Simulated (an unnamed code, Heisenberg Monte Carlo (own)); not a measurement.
# From J_ij to an ordering temperature, by hand: VPt3

Given the computed couplings of VPt3, work out by hand what they imply, and check the program's own numbers.

Method: LDA; plane-wave spin-polarised DFT, collinear, default PAW files, exchange couplings from one run's states, in the unnamed code.

In doubt: couplings from runs with rigid moments are approximate, which bears on exchange couplings and what follows from them.

## Step 1: Starting point

It takes space group Pm-3m (No. 221, cubic). Conventional cell: a = 3.870 Å, b = 3.870 Å, c = 3.870 Å, α = 90.00°, β = 90.00°, γ = 90.00°. Nearest to V lie 12 Pt at 2.74 Å. Pt has 4 V at 2.74 Å and 8 Pt at 2.74 Å nearest. Farther neighbours are not listed.

## Step 2: The couplings

File input.yaml:

```yaml
crystal:
  lattice:
    - [3.87, 0.0, 0.0]
    - [0.0, 3.87, 0.0]
    - [0.0, 0.0, 3.87]
  atoms:
    - { symbol: V, position: [0.0, 0.0, 0.0], spin: 1.3 }
    - { symbol: Pt, position: [0.0, 0.5, 0.5] }
    - { symbol: Pt, position: [0.5, 0.0, 0.5] }
    - { symbol: Pt, position: [0.5, 0.5, 0.0] }
magnetization:
  spin_polarized: true
kpoints:
  mp_grid: { grid: [10, 10, 10] }
  band_path:
    path:
      - [0.0, 0.0, 0.0]
      - [0.0, 0.5, 0.0]
      - [0.5, 0.5, 0.0]
      - [0.0, 0.0, 0.0]
      - [0.5, 0.5, 0.5]
      - [0.0, 0.5, 0.0]
      - [0.5, 0.5, 0.5]
    npoints: 11
hamiltonian:
  xc: lda
scf:
  occupations: { method: fermi_dirac, width: 0.05 }
  lower_state_search: "off"
output:
  write_bands: true
  eigenstates:
    nscf_kmesh: { grid: [12, 12, 12] }
    top_band: c68
    exchange_couplings: { magnetic: [{ species: V }] }
checkpoint:
  read: ground.run
```

Launch:

```
dft run input.yaml --threads 2 --pin off --max-ram 5120MiB --backend cpu --events-out ev --progress --plain --runs-dir out
```

Numbers of over 12 decimals in the logs are rounded to 6 here.

What it wrote:

```text
[...]
k-point 0 ↑: bands = [... 30 lower, 22.6452, 22.6452, 23.1344, 23.1344, 23.6978, 23.6978, 23.6978, 24.0096, ... 3 higher]
  k-point 1 ↑: bands = [... 30 lower, 21.9890, 22.6456, 22.9572, 23.0738, 23.2688, 23.2688, 23.4560, 23.6969, ... 3 higher]
  k-point 2 ↑: bands = [... 30 lower, 21.6105, 21.9095, 22.6466, 22.8222, 22.8222, 22.8722, 22.9247, 23.6950, ... 3 higher]
  k-point 55 ↓: bands = [... 30 lower, 21.8504, 21.8504, 22.1285, 22.1285, 22.1285, 23.7825, 23.7825, 23.7825, ... 3 higher]
[key lines of the parts left out:]
SCF converged after 2 iterations
Magnetization: 1.2337 μB (34.1168 up, 32.8832 down)
Free energy (F): -39597.182050 eV
Fermi energy:    22.334904 eV
```

The job ended after 13 min (2 threads of Arm Neoverse V2, shared host; peak memory 3.3 GiB; 26 min of CPU time).

This run about the ferromagnetic state, at constrained moments, gave the couplings below. The convention is E = −Σ J_ij e_i·e_j over ordered pairs of unit vectors, so every pair counts twice and J > 0 favours parallel moments. The V atoms that carry the moments see the same couplings, so one of them stands for all; s is +1 for neighbours whose moment is parallel in this state and −1 for opposed ones.

```tsv
distance (Å)	neighbours z	s	J (meV)
3.87	6	+1	2.93
5.47	12	+1	6.81
6.70	8	+1	-0.935
7.74	6	+1	0.578
8.65	24	+1	0.188
9.48	24	+1	-0.0949
```

Shells beyond 9.48 Å are left out: from this cut on the running sum stays, over the next shells, within 2.5 % of the sum out to 10.9 Å, so closeness to the program's value is partly built in; the exercise shows the formula.

## Step 3: Mean-field temperature

Replace the neighbours of one spin by their thermal mean, ⟨e_j⟩ = s_j m ẑ. Since each pair enters the energy twice, the spin feels E = −h e_z with h = 2 J₀ m and J₀ = Σ z s J. A classical unit vector in this field has m = L(h/k_BT), and the Langevin function starts as L(x) ≈ x/3. A solution with m ≠ 0 first appears where 2 J₀/(3 k_BT) = 1.

| distance (Å) | z × s × J | term (meV) | running J₀ (meV) | 2 J₀/3k_B (K) |
| --- | --- | --- | --- | --- |
| 3.87 | 6 × (+1) × (2.93) | 17.6 | 17.6 | 136 |
| 5.47 | 12 × (+1) × (6.81) | 81.7 | 99.3 | 768 |
| 6.70 | 8 × (+1) × (-0.935) | -7.48 | 91.8 | 710 |
| 7.74 | 6 × (+1) × (0.578) | 3.47 | 95.3 | 737 |
| 8.65 | 24 × (+1) × (0.188) | 4.51 | 99.8 | 772 |
| 9.48 | 24 × (+1) × (-0.0949) | -2.28 | 97.5 | 754 |

With k_B = 0.08617 meV/K: T = 2 × 97.52 / (3 × 0.08617) = 754 K. The program, summing all shells, gives 757 K.

## Step 4: Spin waves

A small precession e_i ∝ exp(iq·R_i) about the ferromagnet obeys ħω(q) = (2g/μ)[J(0) − J(q)], without damping, with g = 2, μ = 1.266 the moment in Bohr magnetons that a rotation carries, and J(q) = Σ J cos(q·R). At the point M, q = (0.500, 0.500, 0.000) in fractions of the reciprocal vectors:

| distance (Å) | z | Σ cos(q·R) | (z − Σ cos) × J (meV) |
| --- | --- | --- | --- |
| 3.87 | 6 | -2.00 | 23.4 |
| 5.47 | 12 | -4.00 | 109 |
| 6.70 | 8 | 8.00 | 0 |
| 7.74 | 6 | 6.00 | 0 |
| 8.65 | 24 | -8.00 | 6.02 |
| 9.48 | 24 | -8.00 | -3.04 |

The sum is 135 meV, so ħω = 4 × 135.4 / 1.266 = 428 meV. The program's branch has 426 meV there.

## Step 5: Spin-wave stiffness

For small q, 1 − cos(q·R) ≈ (q·R)²/2, and the mean over directions gives q²R²/6. So ħω = D q² with D = (4/μ) Σ z J R²/6 = 1430 meV Å² from the listed shells; the program's fit gives 1431 meV Å². The two agree.

## Step 6: Outcome

```yaml
j0_from_the_table: 97.5 meV
mean_field_temperature_by_hand: 754 K
mean_field_temperature_of_the_program: 757 K
magnon_at_m_by_hand_and_by_the_program: 428 and 426 meV
spin_wave_stiffness_by_hand_and_by_the_program: 1430 and 1431 meV Å²
```

What this shows: The table gives J₀ = 97.5 meV and a mean-field temperature of 754 K, 0.28 % from the program's value. Summed by distance, the neighbours at 5.47 Å support the order most, with 81.7 meV. The negative terms, 2 of 6, work against the order and lower J₀ by 9.76 meV together. Fluctuations lower the estimate: 620 K by Tyablikov, 589 K by Monte Carlo (own code), smoothed heat-capacity peak and 665 K by its susceptibility peak, against 757 K in mean field.

Caveats: Couplings at another state differ pair by pair by 23 % of their summed size (both at rigid moments); this tests the other formula, not the couplings tabled. In sibling runs with other settings (the kind of rotation; 1 of 1 at rigid moments) this order has 601 K in mean field. This exercise is set only for crystals whose listed pairs give the program's mean-field value within 4 %, so that agreement is no test of the method. Temperatures are for classical spins of fixed length. The cell is a database entry; whether it is the phase that this substance takes at low temperature was not checked, so the results belong to this structure alone. The program's own search for lower states was off in the run that this rests on.

[Logs and program files are shortened in this print: banners, set-up blocks, solver, clock and traceback lines can be left out without a mark of their own.]

[Logs are printed without paths, hosts, clocks, repeated set-up lines and the standing remarks that a program may print on its own settings, such as how far it seeks lower states.]

[Hosts, paths, dates, database ids (printed as entryN), source tags and the programs' standing remarks are cut or masked in the printed files.]

[Where a cell is said to come from a database of computed structures, the database is the Materials Project.]
